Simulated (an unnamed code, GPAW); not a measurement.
**Accuracy in the optics of TeMoS (model structure)**

Settings are changed, step by step, from a base run on TeMoS (model structure). The structure is a model built here, which may or may not match a known phase. The cell is first relaxed with the unnamed code.

Calculated with GPAW 26.7.0; DFT, PBE, plane-wave PAW (GPAW data sets), scalar-relativistic, RPA, optical limit.

### 1. Set-up

The cell holds 3 atoms: 1 Te, 1 Mo and 1 S. Its edges and angles: a = 3.392 Å, b = 3.392 Å, c = 30.487 Å, α = 90.0°, β = 90.0°, γ = 120.0°. All Se replaced by Te in a single layer of MoSeS. Vacuum lies along c. The height across the vacuum is the one that the program set for its solve, not the one typed.

### 2. Relaxation

The structure was built or cut out here, so it is relaxed before any spectrum is computed.

This step: DFT, PBE, plane-wave PAW, default files, scalar-relativistic, relaxation (unnamed code).

The input, input.yaml:

```yaml
crystal:
  lattice:
    - [3.3915367431, 0.0, 0.0]
    - [-1.6957683715, 2.9371569774, 0.0]
    - [0.0, 0.0, 19.20653151]
  atoms:
    - { symbol: Te, position: [0.6666666667, 0.3333333333, 0.41295691] }
    - { symbol: Mo, position: [0.0, 0.0, 0.50465581] }
    - { symbol: S, position: [0.6666666667, 0.3333333333, 0.58704309] }
  periodic: [true, true, false]
kpoints:
  mp_grid: { grid: [8, 8, 1] }
scf:
  occupations: { method: fermi_dirac, width: 0.05 }
hamiltonian:
  xc: pbe
output:
  forces: true
  stress: true
relax:
  f_tol: 0.02
  max_steps: 50
  cell: {}
```

Run with:

```
$ dft run input.yaml --threads 1 --pin off --max-ram 4096MiB --backend cpu --events-out ev --progress --plain --runs-dir out
```

Numbers of over 12 decimals in the logs are rounded to 6 here.

What it wrote:

```text
[...]
F+E_penalty+E_count = -12839.56942814 eV   max|allowed force component| = 4.833e-4 eV/Å   (the final SCF, on the basis selected at the relaxed cell)
  cell:  # Å, volume = 299.3584 Å³
    - [3.367222, -2.8660477084884336e-11, 0]
    - [-1.683611, 2.916100, 0]
    - [0, 0, 30.487183]
  atoms:
    - { symbol: Te, position: [0.666667, 0.333333, 0.258248] }
    - { symbol: Mo, position: [6.167905692110667e-17, 3.700743415524894e-17, 0.320692] }
    - { symbol: S, position: [0.666667, 0.333333, 0.368973] }
[key lines of the parts left out:]
SCF converged after 7 iterations
Free energy (F): -12839.569428 eV
Fermi energy:    -4.606775 eV
P = ½ c Tr σ = -0.0010 N/m
```

Elapsed: 75 s, on 1 thread of Arm Neoverse N1, shared host; peak memory 0.46 GiB.

With the open boundary the program solves in a cell lengthened to 30.5 Å along the normal; volumes below are of that cell.

The steps of the relaxation:

| step | energy less that of the first step (eV) | largest force component (eV/Å) | volume (Å³) |
| --- | --- | --- | --- |
| 1 | 0.0000 | 3.0413 | 303.70 |
| 2 | 0.0728 | 2.2546 | 301.88 |
| 3 | -0.1859 | 0.2684 | 303.42 |
| 4 | -0.1914 | 0.0817 | 299.05 |
| 5 | -0.1917 | 0.0263 | 299.32 |
| 6 | -0.1918 | 0.0005 | 299.36 |
| 7* | -0.1916 | 0.0005 | 299.36 |

Relaxation steps marked * repeat the geometry before them on a plane-wave basis chosen anew for their cell, so energy and pressure can jump there. Relaxation step 2 was tried and not accepted.

The run keeps the 6 symmetry operations that it works with, so distortions that break them were not tested.

| cell as run | before | after | change |
| --- | --- | --- | --- |
| a (Å) | 3.392 | 3.367 | -0.7 % |
| b (Å) | 3.392 | 3.367 | -0.7 % |

The atoms that moved most (Å, along periodic axes as changes of fractional coordinates times the final cell, across vacuum about the mean position):

| atom | dx | dy | dz | length |
| --- | --- | --- | --- | --- |
| Mo2 | 0.000 | 0.000 | 0.084 | 0.084 |
| Te1 | 0.000 | 0.000 | -0.058 | 0.058 |
| S3 | 0.000 | 0.000 | -0.026 | 0.026 |

Final coordinates:

```xyz
3
Lattice="3.3672 0.0000 0.0000 -1.6836 2.9161 0.0000 0.0000 0.0000 30.4872" Properties=species:S:1:pos:R:3
Te    1.6836    0.9720    7.8733
Mo    0.0000    0.0000    9.7770
S     1.6836    0.9720   11.2490
```

The relaxation ends with a largest force component of 4.8e-4 eV/Å.

### 3. Ground state

The self-consistent density comes first; it also tells whether there is a gap, which decides the occupations and the need for a Drude term.

This step: DFT, PBE, plane-wave PAW (GPAW data sets), scalar-relativistic, ground state (GPAW 26.7.0).

The cell differs from the one that the last finished run ended in (c 30.487 → 19.207 Å).

The input, gs.py:

```python
from ase import Atoms
from ase.dft.bandgap import bandgap
from gpaw import GPAW, PW, FermiDirac

atoms = Atoms(['Te', 'Mo', 'S'],
              cell=[[3.367222236825, 0.000000000000, 0.000000000000],
                    [-1.683611118412, 2.916099997278, 0.000000000000],
                    [0.000000000000, 0.000000000000, 19.206531510000]],
              scaled_positions=[[0.666666666667, 0.333333333333, 0.412120842600],
                                [0.000000000000, 0.000000000000, 0.511240826400],
                                [0.666666666667, 0.333333333333, 0.587879157400]],
              pbc=[True, True, False])
atoms.calc = GPAW(mode=PW(400), xc='PBE', kpts={'size': (8, 8, 1), 'gamma': True},
                  occupations=FermiDirac(0.05), maxiter=150, txt='gs.txt')
print('energy (eV)', atoms.get_potential_energy())
print('Fermi level (eV)', atoms.calc.get_fermi_level())
print('valence electrons', atoms.calc.get_number_of_electrons())
print('gap (eV)', bandgap(atoms.calc, output=None)[0])
print('direct gap (eV)', bandgap(atoms.calc, direct=True, output=None)[0])
atoms.calc.write('gs.gpw')
```

Run with:

```
$ OMP_NUM_THREADS=1 python gs.py
```

What it wrote:

```text
__  _  _
 | _ |_)|_||  |
 |__||  | ||/\| - 26.7.0

Versions:
  Python: 3.12.14
  ASE:    3.29.0
  Numpy:  2.5.5
  Scipy:  1.18.1
  Libxc:  7.0.0

Input parameters:
  mode=PW(ecut=400.0),
  kpts=MonkhorstPack(size=(8, 8, 1), gamma=True),
  maxiter=150,
  occupations=Occupations(name='fermi-dirac', width=0.05, fixmagmom=False),
  xc=XC(name='PBE')

Diagonalizing LCAO Hamiltonian
Converting LCAO to pw mode

            S

[...]
|         18 |         4.495 |     0.000 |
|         19 |         4.690 |     0.000 |

Gap: 1.114 eV
Transition (v -> c):
  (s=0, k=0, n=12, [0.00, 0.00, 0.00]) -> (s=0, k=6, n=13, [0.38, 0.38, 0.00])
Direct/indirect transitions are different
Direct gap: 1.531 eV
Transition at: (s=0, k=6, n=12, [0.38, 0.38, 0.00])
vacuum-level: 4.476  # V

--- standard output ---
energy (eV) -20.084516
Fermi level (eV) -0.133494
valence electrons 26.0
gap (eV) 1.113762
direct gap (eV) 1.531162
[key lines of the parts left out:]
Converged in 12 steps
Free energy:     -20.084517
dipole moment: (-1.555562, -13.615977, -0.113341)  # |e|*Ang
```

This step gave:

```
energy                 : -20.08 eV
Fermi energy           : -0.1335 eV
gap on the k-mesh      : 1.114 eV
direct gap on the mesh : 1.531 eV
electrons              : 26
```

There is a gap, 1.11 eV on this mesh (points off the mesh can give less), so no carriers' term is needed.

### 4. Bands for the response

At the fixed density, many empty bands are solved on the mesh of the response, since the spectrum sums over them.

This step: DFT, PBE, plane-wave PAW (GPAW data sets), scalar-relativistic, bands at fixed density (GPAW 26.7.0).

The input, nscf.py:

```python
from ase.dft.bandgap import bandgap
from gpaw import GPAW, FermiDirac

calc = GPAW('gs.gpw').fixed_density(kpts={'size': (24, 24, 1), 'gamma': True}, nbands=53, convergence={'bands': 47},
                                    occupations=FermiDirac(0.001), txt='nscf.txt')
print('gap (eV)', bandgap(calc, output=None)[0])
print('direct gap (eV)', bandgap(calc, direct=True, output=None)[0])
print('top band over the Fermi level (eV)', min(calc.get_eigenvalues(kpt=k)[46] for k in range(len(calc.get_ibz_k_points()))) - calc.get_fermi_level())
calc.write('full.gpw', mode='all')
```

Run with:

```
$ OMP_NUM_THREADS=1 python nscf.py
```

What it wrote:

```text
Diagonalizing LCAO Hamiltonian
Converting LCAO to pw mode
convergence criteria:
- Maximum integral of absolute [eigenst]ate change: 4e-08 eV^2 / valence electron
maximum number of iterations: 150

SCF iterations
|iter     |      energy | eigst |  dens |
|iter:   1||             | +3.36 |       |
|iter:   2||             | +2.06 |       |
|iter:   3||             | +1.17 |       |
[...]
|iter:  13||             | -6.43 |       |
|iter:  14||             | -6.99 |       |
|iter:  15||             | -7.42c|       |
SCF steps: 15
  __  _  _
 | _ |_)|_||  |
 |__||  | ||/\| - 26.7.0

Versions:
  Python: 3.12.14
  ASE:    3.29.0
  Numpy:  2.5.5
  Scipy:  1.18.1
  Libxc:  7.0.0

Input parameters:
  mode=PW(ecut=400.0),
  convergence={'bands': 47},
  gpts=array([16, 16, 90]),
  kpts=MonkhorstPack(size=(24, 24, 1), gamma=True),
  maxiter=150,
  nbands=53,
  occupations=Occupations(name='fermi-dirac', width=0.001, fixmagmom=False),
  parallel={},
  xc=XC(name='PBE')

--- standard output ---
gap (eV) 1.004196
direct gap (eV) 1.384197
top band over the Fermi level (eV) 16.683426
```

Numbers from this step:

| Quantity | Value |
| --- | --- |
| gap on the k-mesh | 1.004 eV |
| direct gap on the mesh | 1.384 eV |

### 5. Dielectric function, RPA

Local fields let the induced charge screen the field inside the cell, which as a rule lowers ε, most along directions where the density is uneven.

This step: DFT, PBE, plane-wave PAW (GPAW data sets), scalar-relativistic, RPA, optical limit (GPAW 26.7.0).

The input, df.py:

```python
from gpaw.response.df import DielectricFunction

df = DielectricFunction('full.gpw', frequencies={'type': 'nonlinear', 'domega0': 0.03, 'omega2': 8},
                        ecut=30,
                        eta=0.1,
                        nbands=47,
                        truncation='2D',
                        txt='df.txt')
for direction in ['x', 'z']:
    df.get_polarizability(xc='RPA', direction=direction, filename=f'df_{direction}.csv')
```

Run with:

```
$ OMP_NUM_THREADS=1 python df.py
```

What it wrote:

```text
Using integrator: PointIntegrator
NonLinearFrequencyDescriptor(from 0.000 to 81.948 eV, 522 points)
Nonperiodic BCs:  [False False  True]
Using integrator: PointIntegrator
NonLinearFrequencyDescriptor(from 0.000 to 81.948 eV, 522 points)
Nonperiodic BCs:  [False False  True]

Calculating chi0 body with:
    Ground state adapter containing:
    Number of spins: 1
    Number of kpoints: 576
    Number of irreducible kpoints: 61
    Number of completely occupied states: 13
    Number of partially occupied states: 13

    Linear response parametrization:
    q_c: [0.0, 0.0, 0.0]
[...]
Calculating chi0 optical extensions with:
    Ground state adapter containing:
    Number of spins: 1
    Number of kpoints: 576
    Number of irreducible kpoints: 61
    Number of completely occupied states: 13
    Number of partially occupied states: 13

    Linear response parametrization:
    Number of frequency points: 522
    Planewave cutoff: 30.0
    Number of bands: 47
    Number of planewaves: 83
    Broadening (eta): 0.1
Integrating chi0 head and wings.

Symmetries of q_c:
    Direct symmetries (Uq -> q): 6
    Indirect symmetries (TUq -> q): 6
In total 12 allowed symmetries.

61 groups of equivalent kpoints. 89.409722% reduction.

Integral kind: spectral function wings
```

Read-outs, printed or worked out from the files:

```
static polarisability along x : 8.354 Å
strongest absorbance peak     : 3.209 eV
peak absorbance               : 20.22 %
```

Values under the direct gap are tails of Lorentzian lines. Absorbance of the free sheet, E ∥ x against photon energy; read off at these points:

| photon energy (eV) | absorbance of the free sheet, E ∥ x (%) |
| --- | --- |
| 0.00 | 0 |
| 0.50 | 0.0426 |
| 1.00 | 0.279 |
| 1.50 | 3.54 |
| 2.00 | 9.05 |
| 2.50 | 14.4 |
| 2.74 | 19.1 |
| 3.00 | 16.9 |
| 3.22 | 20.2 |
| 3.50 | 18.8 |
| 4.00 | 14.3 |
| 4.11 | 15.4 |
| 4.50 | 13.0 |
| 5.00 | 12.2 |
| 5.32 | 14.1 |
| 5.50 | 14.0 |
| 6.00 | 11.1 |
| 6.50 | 7.77 |
| 7.00 | 7.82 |
| 7.50 | 7.81 |
| 8.00 | 7.76 |
| 8.50 | 8.81 |
| 9.00 | 11.1 |
| 9.15 | 11.4 |
| 9.50 | 10.5 |
| 10.00 | 10.2 |
| 10.50 | 9.76 |
| 11.00 | 9.16 |
| 11.50 | 7.83 |
| 12.00 | 8.13 |
| 12.50 | 6.97 |
| 13.00 | 6.13 |
| 13.50 | 6.57 |
| 14.00 | 5.80 |
| 14.50 | 5.57 |
| 15.00 | 4.93 |
| 15.50 | 4.34 |
| 16.00 | 4.56 |
| 16.50 | 5.11 |

### 6. Local-field cutoff, 130 eV

The size of the dielectric matrix is changed.

The input, df.py:

```python
from gpaw.response.df import DielectricFunction

df = DielectricFunction('full.gpw', frequencies={'type': 'nonlinear', 'domega0': 0.03, 'omega2': 8},
                        ecut=130,
                        eta=0.1,
                        nbands=47,
                        truncation='2D',
                        txt='df.txt')
for direction in ['z']:
    df.get_polarizability(xc='RPA', direction=direction, filename=f'df_{direction}.csv')
```

Run with:

```
$ OMP_NUM_THREADS=1 python df.py
```

What it wrote:

```text
Using integrator: PointIntegrator
NonLinearFrequencyDescriptor(from 0.000 to 81.948 eV, 522 points)
Nonperiodic BCs:  [False False  True]
Using integrator: PointIntegrator
NonLinearFrequencyDescriptor(from 0.000 to 81.948 eV, 522 points)
Nonperiodic BCs:  [False False  True]

Calculating chi0 body with:
    Ground state adapter containing:
    Number of spins: 1
    Number of kpoints: 576
    Number of irreducible kpoints: 61
    Number of completely occupied states: 13
    Number of partially occupied states: 13

    Linear response parametrization:
    q_c: [0.0, 0.0, 0.0]
[...]
Calculating chi0 optical extensions with:
    Ground state adapter containing:
    Number of spins: 1
    Number of kpoints: 576
    Number of irreducible kpoints: 61
    Number of completely occupied states: 13
    Number of partially occupied states: 13

    Linear response parametrization:
    Number of frequency points: 522
    Planewave cutoff: 130.0
    Number of bands: 47
    Number of planewaves: 629
    Broadening (eta): 0.1
Integrating chi0 head and wings.

Symmetries of q_c:
    Direct symmetries (Uq -> q): 6
    Indirect symmetries (TUq -> q): 6
In total 12 allowed symmetries.

61 groups of equivalent kpoints. 89.409722% reduction.

Integral kind: spectral function wings
```

The runs together. Table of Im polarisability per area by photon energy; read off at these points:

| photon energy (eV) | base run (Å) | local-field cutoff, 130 eV (Å) |
| --- | --- | --- |
| 0.0 | 0 | 0 |
| 1.0 | 5.1e-4 | 5.0e-4 |
| 2.0 | 0.00538 | 0.00554 |
| 3.0 | 0.00798 | 0.00789 |
| 4.0 | 0.0148 | 0.0146 |
| 5.0 | 0.0175 | 0.0179 |
| 6.0 | 0.0453 | 0.0456 |
| 7.0 | 0.0666 | 0.0660 |
| 8.0 | 0.0724 | 0.0716 |
| 9.0 | 0.102 | 0.102 |
| 10.0 | 0.105 | 0.105 |
| 11.0 | 0.118 | 0.120 |
| 12.0 | 0.119 | 0.119 |
| 13.0 | 0.180 | 0.187 |
| 14.0 | 0.197 | 0.205 |
| 14.4 | 0.228 | 0.236 |
| 15.0 | 0.203 | 0.208 |
| 16.0 | 0.254 | 0.258 |

The Im polarisability per area (base run) has a distinct peak at 14.4 eV. 

### 7. Fewer bands

Transitions reach only as high as the empty bands summed, and the bands left out also lower the static response.

The input, df.py:

```python
from gpaw.response.df import DielectricFunction

df = DielectricFunction('full.gpw', frequencies={'type': 'nonlinear', 'domega0': 0.03, 'omega2': 8},
                        ecut=30,
                        eta=0.1,
                        nbands=24,
                        truncation='2D',
                        txt='df.txt')
for direction in ['x']:
    df.get_polarizability(xc='RPA', direction=direction, filename=f'df_{direction}.csv')
```

Run with:

```
$ OMP_NUM_THREADS=1 python df.py
```

What it wrote:

```text
Using integrator: PointIntegrator
NonLinearFrequencyDescriptor(from 0.000 to 71.584 eV, 508 points)
Nonperiodic BCs:  [False False  True]
Using integrator: PointIntegrator
NonLinearFrequencyDescriptor(from 0.000 to 71.584 eV, 508 points)
Nonperiodic BCs:  [False False  True]

Calculating chi0 body with:
    Ground state adapter containing:
    Number of spins: 1
    Number of kpoints: 576
    Number of irreducible kpoints: 61
    Number of completely occupied states: 13
    Number of partially occupied states: 13

    Linear response parametrization:
    q_c: [0.0, 0.0, 0.0]
[...]
Calculating chi0 optical extensions with:
    Ground state adapter containing:
    Number of spins: 1
    Number of kpoints: 576
    Number of irreducible kpoints: 61
    Number of completely occupied states: 13
    Number of partially occupied states: 13

    Linear response parametrization:
    Number of frequency points: 508
    Planewave cutoff: 30.0
    Number of bands: 24
    Number of planewaves: 83
    Broadening (eta): 0.1
Integrating chi0 head and wings.

Symmetries of q_c:
    Direct symmetries (Uq -> q): 6
    Indirect symmetries (TUq -> q): 6
In total 12 allowed symmetries.

61 groups of equivalent kpoints. 89.409722% reduction.

Integral kind: spectral function wings
```

Numbers from this step:

* static polarisability along x: 8.169 Å
* peak absorbance: 20.23 %

The runs together. Table of absorbance of the free sheet by photon energy; read off at these points:

| photon energy (eV) | base run (%) | fewer bands (%) |
| --- | --- | --- |
| 0.00 | 0 | 0 |
| 0.50 | 0.0426 | 0.0420 |
| 1.00 | 0.279 | 0.274 |
| 1.50 | 3.54 | 3.45 |
| 2.00 | 9.05 | 9.01 |
| 2.50 | 14.4 | 14.4 |
| 2.74 | 19.1 | 19.1 |
| 3.00 | 16.9 | 16.9 |
| 3.22 | 20.2 | 20.2 |
| 3.50 | 18.8 | 18.8 |
| 4.00 | 14.3 | 14.3 |
| 4.11 | 15.4 | 15.5 |
| 4.50 | 13.0 | 13.1 |
| 5.00 | 12.2 | 12.3 |
| 5.32 | 14.1 | 14.2 |
| 5.50 | 14.0 | 14.2 |
| 6.00 | 11.1 | - |
| 6.50 | 7.77 | - |
| 7.00 | 7.82 | - |
| 7.50 | 7.81 | - |
| 8.00 | 7.76 | - |
| 8.50 | 8.81 | - |
| 9.00 | 11.1 | - |
| 9.15 | 11.4 | - |
| 9.50 | 10.5 | - |
| 10.00 | 10.2 | - |
| 10.50 | 9.76 | - |
| 11.00 | 9.16 | - |
| 11.50 | 7.83 | - |
| 12.00 | 8.13 | - |
| 12.50 | 6.97 | - |
| 13.00 | 6.13 | - |
| 13.50 | 6.57 | - |
| 14.00 | 5.80 | - |
| 14.50 | 5.57 | - |
| 15.00 | 4.93 | - |
| 15.50 | 4.34 | - |
| 16.00 | 4.56 | - |
| 16.50 | 5.11 | - |

The static polarisability goes from 8.35 to 8.17 Å and the strongest peak stays at 3.21 eV.

### 8. Broadening, 0.5 eV

The broadening is typed; it stands in for lifetimes and for the finite mesh, and it sets peak heights.

Changes to df.py since step 7:

```diff
@@ -4,4 +4,4 @@
                         ecut=30,
-                        eta=0.1,
-                        nbands=24,
+                        eta=0.5,
+                        nbands=47,
                         truncation='2D',
```

Run with:

```
$ OMP_NUM_THREADS=1 python df.py
```

What it wrote:

```text
Using integrator: PointIntegrator
NonLinearFrequencyDescriptor(from 0.000 to 81.948 eV, 522 points)
Nonperiodic BCs:  [False False  True]
Using integrator: PointIntegrator
NonLinearFrequencyDescriptor(from 0.000 to 81.948 eV, 522 points)
Nonperiodic BCs:  [False False  True]

Calculating chi0 body with:
    Ground state adapter containing:
    Number of spins: 1
    Number of kpoints: 576
    Number of irreducible kpoints: 61
    Number of completely occupied states: 13
    Number of partially occupied states: 13

    Linear response parametrization:
    q_c: [0.0, 0.0, 0.0]
[...]
Calculating chi0 optical extensions with:
    Ground state adapter containing:
    Number of spins: 1
    Number of kpoints: 576
    Number of irreducible kpoints: 61
    Number of completely occupied states: 13
    Number of partially occupied states: 13

    Linear response parametrization:
    Number of frequency points: 522
    Planewave cutoff: 30.0
    Number of bands: 47
    Number of planewaves: 83
    Broadening (eta): 0.5
Integrating chi0 head and wings.

Symmetries of q_c:
    Direct symmetries (Uq -> q): 6
    Indirect symmetries (TUq -> q): 6
In total 12 allowed symmetries.

61 groups of equivalent kpoints. 89.409722% reduction.

Integral kind: spectral function wings
```

Numbers from this step:

| Quantity | Value |
| --- | --- |
| static polarisability along x | 8.086 Å |
| strongest absorbance peak | 3.380 eV |
| peak absorbance | 15.25 % |

The runs together. Table of absorbance of the free sheet by photon energy; read off at these points:

| photon energy (eV) | base run (%) | broadening, 0.5 eV (%) |
| --- | --- | --- |
| 0.00 | 0 | 0 |
| 0.50 | 0.0426 | 0.186 |
| 1.00 | 0.279 | 0.998 |
| 1.50 | 3.54 | 3.43 |
| 2.00 | 9.05 | 7.22 |
| 2.50 | 14.4 | 11.4 |
| 2.74 | 19.1 | 13.2 |
| 3.00 | 16.9 | 14.4 |
| 3.22 | 20.2 | 15.1 |
| 3.38 | 19.3 | 15.2 |
| 3.50 | 18.8 | 15.2 |
| 4.00 | 14.3 | 14.0 |
| 4.11 | 15.4 | 13.7 |
| 4.50 | 13.0 | 12.8 |
| 5.00 | 12.2 | 12.3 |
| 5.32 | 14.1 | 12.3 |
| 5.50 | 14.0 | 12.2 |
| 6.00 | 11.1 | 10.8 |
| 6.50 | 7.77 | 9.08 |
| 7.00 | 7.82 | 8.54 |
| 7.50 | 7.81 | 8.50 |
| 8.00 | 7.76 | 8.61 |
| 8.50 | 8.81 | 9.15 |
| 9.00 | 11.1 | 9.97 |
| 9.15 | 11.4 | 10.1 |
| 9.50 | 10.5 | 10.0 |
| 10.00 | 10.2 | 9.71 |
| 10.50 | 9.76 | 9.37 |
| 11.00 | 9.16 | 8.89 |
| 11.50 | 7.83 | 8.30 |
| 12.00 | 8.13 | 7.89 |
| 12.50 | 6.97 | 7.22 |
| 13.00 | 6.13 | 6.72 |
| 13.50 | 6.57 | 6.49 |
| 14.00 | 5.80 | 6.12 |
| 14.50 | 5.57 | 5.77 |
| 15.00 | 4.93 | 5.33 |
| 15.50 | 4.34 | 4.97 |
| 16.00 | 4.56 | 4.93 |
| 16.50 | 5.11 | 4.98 |

The static polarisability goes from 8.35 to 8.09 Å and the strongest peak goes from 3.21 to 3.38 eV.

[end of part 1 of 2]

[Machine, clock and banner lines and Python warnings are left out of the logs.]

[Logs are printed without paths, hosts, clocks, repeated set-up lines and the standing remarks that a program may print on its own settings, such as how far it seeks lower states.]

[Hosts, paths, dates, database ids (printed as entryN), source tags and the programs' standing remarks are cut or masked in the printed files.]
